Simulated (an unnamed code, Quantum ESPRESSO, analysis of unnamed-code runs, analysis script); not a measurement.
Entries from a set of simulations; values are calculated unless marked as measured.

## Where V_Na (site 2) puts its levels in Na2CrO4 (Cmcm) (Quantum ESPRESSO)

The cell holds 55 atoms: 15 Na, 8 Cr and 32 O. Cell: a = 11.628 Å, b = 9.203 Å, c = 10.917 Å, α = 70.0°, β = 48.1°, γ = 61.9°. It derives from Na2CrO4 (space group Cmcm). Nearest the centre at fractional (0.250, 0.750, 0.750): O29 at 2.25 Å, O37 at 2.26 Å, O43 at 2.69 Å, O53 at 2.69 Å, O47 at 2.70 Å, O49 at 2.71 Å, Na4 at 2.87 Å, Na8 at 2.87 Å. The cell carries charge +1.

```
method                                                                                                      : Quantum ESPRESSO plane-wave DFT, PBEsol, GBRV 1.5 PBEsol potentials; relaxation of all atoms of a defect supercell at fixed charge in a uniform background (and 2 further levels or steps)
program                                                                                                     : Quantum ESPRESSO 7.5 and analysis script
settings of one run                                                                                         : k points one point (1/4, 1/4, 1/4), cutoff 544.228 eV, 224 bands, valence Cr: 14.0, O: 6.0, Na: 9.0 e, potential kinds Cr: us, O: us, Na: us, pp set GBRV 1.5 PBEsol, ecut scale 0.9, twin task dl-f60860db9f11a5a8, cell from the host's, relaxed in a run of its own
cost                                                                                                        : 4 runs, 3.7 h in all on 2 MPI ranks of Arm Neoverse N1, shared host (the runs of this entry)
notes                                                                                                       : The cell carries charge +1 in a uniform background. The program’s warnings: negative rho. Of the steps between neighbouring charges, (+1/0) (-0.14 eV) lies outside the gap. Where such a step puts a carrier into a host band, it costs more at these k-points than at the band edge (no band-filling term is applied), and its value means little; where the carrier stays bound, the too small gap or a large relaxation puts the step outside. Limits: one k-point off the zone centre stands for the whole zone; PBEsol makes the gap too small and tends to spread out bound carriers.
gap of the host                                                                                             : 2.80 eV
formation energy at charge minus 1, Fermi level at the valence top, the exchanged atoms from their elements : 5.21 eV
```

With Quantum ESPRESSO, V_Na (site 2) has (0/−1) at 0.15 eV from the valence top, in doubt (see the remarks), in a gap of 2.80 eV (charges −1 to +1 were run). The largest correction, 0.364 eV at charge −1, is 0.222 eV from the point charge and 0.143 eV from the shift.

[Logs are printed without paths, hosts, clocks, repeated set-up lines and the standing remarks that a program may print on its own settings, such as how far it seeks lower states.]

[Hosts, paths, dates, database ids (printed as entryN), source tags and the programs' standing remarks are cut or masked in the printed files.]
